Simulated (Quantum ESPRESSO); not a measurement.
Some values are withheld and marked by numbers in brackets.

CaS (Oldhamite): interpolated phonons against the q mesh. The structure is cubic, space group Fm-3m (No. 225). Conventional cell: a = 5.562 Å, b = 5.562 Å, c = 5.562 Å, α = 90.00°, β = 90.00°, γ = 90.00°. Nearest to Ca lie 6 S at 2.78 Å. S has 6 Ca at 2.78 Å nearest. Farther neighbours and most contacts between anions are not listed. The calculation used DFT LDA, scalar-relativistic, plane waves, PseudoDojo stringent norm-conserving pseudopotentials in Quantum ESPRESSO 7.5, with cutoff 72 Ry, 8×8×8 k-mesh, fixed occupations, response threshold 1.00e-18, field response on, 4×4×4 q-mesh in one of its runs. The space group after relaxation is Fm-3m, the volume per atom is 21.5 Å³ and the gap on the k-mesh is 1.97 eV. The highest optical zone-centre mode (no LO-TO term) is 242.6 cm⁻¹ and the highest mode moved by the LO-TO term is [1]. The mean high-frequency dielectric constant is 5.42, the largest Born charge in size (third of the trace) is 2.36 e and the mean static dielectric constant is 11.5. The q mesh is 4×4×4 and the lowest mode on the q mesh (acoustic ones at the zone centre apart) is 90.1 cm⁻¹. The zero-point energy per atom is 38.7 meV. The heat capacity at 300 K is 22.9 J/(mol atoms K) and the vibrational entropy at 300 K is 27.3 J/(mol atoms K). The imaginary modes on the q mesh are none. The database entry behind the starting cell differs from later determinations by our own check (0.1 to 0.3 % short, probably kX units). The two densest meshes still part, so the bands between solved points are not converged. Each mesh is exact only on its own points: even meshes hold the zone-boundary points at one half, odd ones interpolate them. These are harmonic frequencies at zero temperature: anharmonic shifts and linewidths and thermal expansion are left out.

Q: Give the missing entries.

[1] highest mode moved by the LO-TO term (CaS (Oldhamite)): 353.1 cm⁻¹. CaS (Oldhamite) is dynamically stable on the 4×4×4 mesh; its spectrum reaches 353 cm⁻¹.

Measured cost of this study's runs, whether or not they are used above (LDA, CaS, 2 atoms, cutoff 72 Ry), on shared hosts:

| program | run | k-mesh | q-mesh | hardware | runs | wall time |
| --- | --- | --- | --- | --- | --- | --- |
| Quantum ESPRESSO's pw.x | SCF | 6×6×6 to 8×8×8 | – | 4 MPI ranks of AMD EPYC 9R45 (Zen 5) | 2 | 2.2 to 4.7 s each |
| Quantum ESPRESSO's pw.x | cell relaxation | 8×8×8 | – | 4 MPI ranks of AMD EPYC 9R45 (Zen 5) | 1 | 19 s |
| Quantum ESPRESSO's ph.x | phonons by linear response | 8×8×8 | 1×1×1 to 4×4×4 | 4 MPI ranks of AMD EPYC 9R45 (Zen 5) | 3 | 51 s to 21 min each |
| Quantum ESPRESSO's q2r.x | real-space force constants | 8×8×8 | 1×1×1 to 4×4×4 | 1 thread of AMD EPYC 9R45 (Zen 5) | 3 | 0.57 to 0.62 s each |
| Quantum ESPRESSO's matdyn.x | phonon dispersion | 8×8×8 | 1×1×1 to 4×4×4 | 1 thread of AMD EPYC 9R45 (Zen 5) | 3 | 0.57 to 0.6 s each |
| Quantum ESPRESSO's matdyn.x | phonon density of states | 8×8×8 | 1×1×1 to 4×4×4 | 1 thread of AMD EPYC 9R45 (Zen 5) | 3 | 2.1 to 2.3 s each |
| Quantum ESPRESSO's dynmat.x | zone-centre modes, IR and Raman | 8×8×8 | – | 1 thread of AMD EPYC 9R45 (Zen 5) | 2 | 0.57 s each |

Each time is that of one step. Some steps read the files of earlier runs, which need not all be listed here.

[Hosts, paths, dates, database ids (printed as entryN), source tags and the programs' standing remarks are cut or masked in the printed files.]
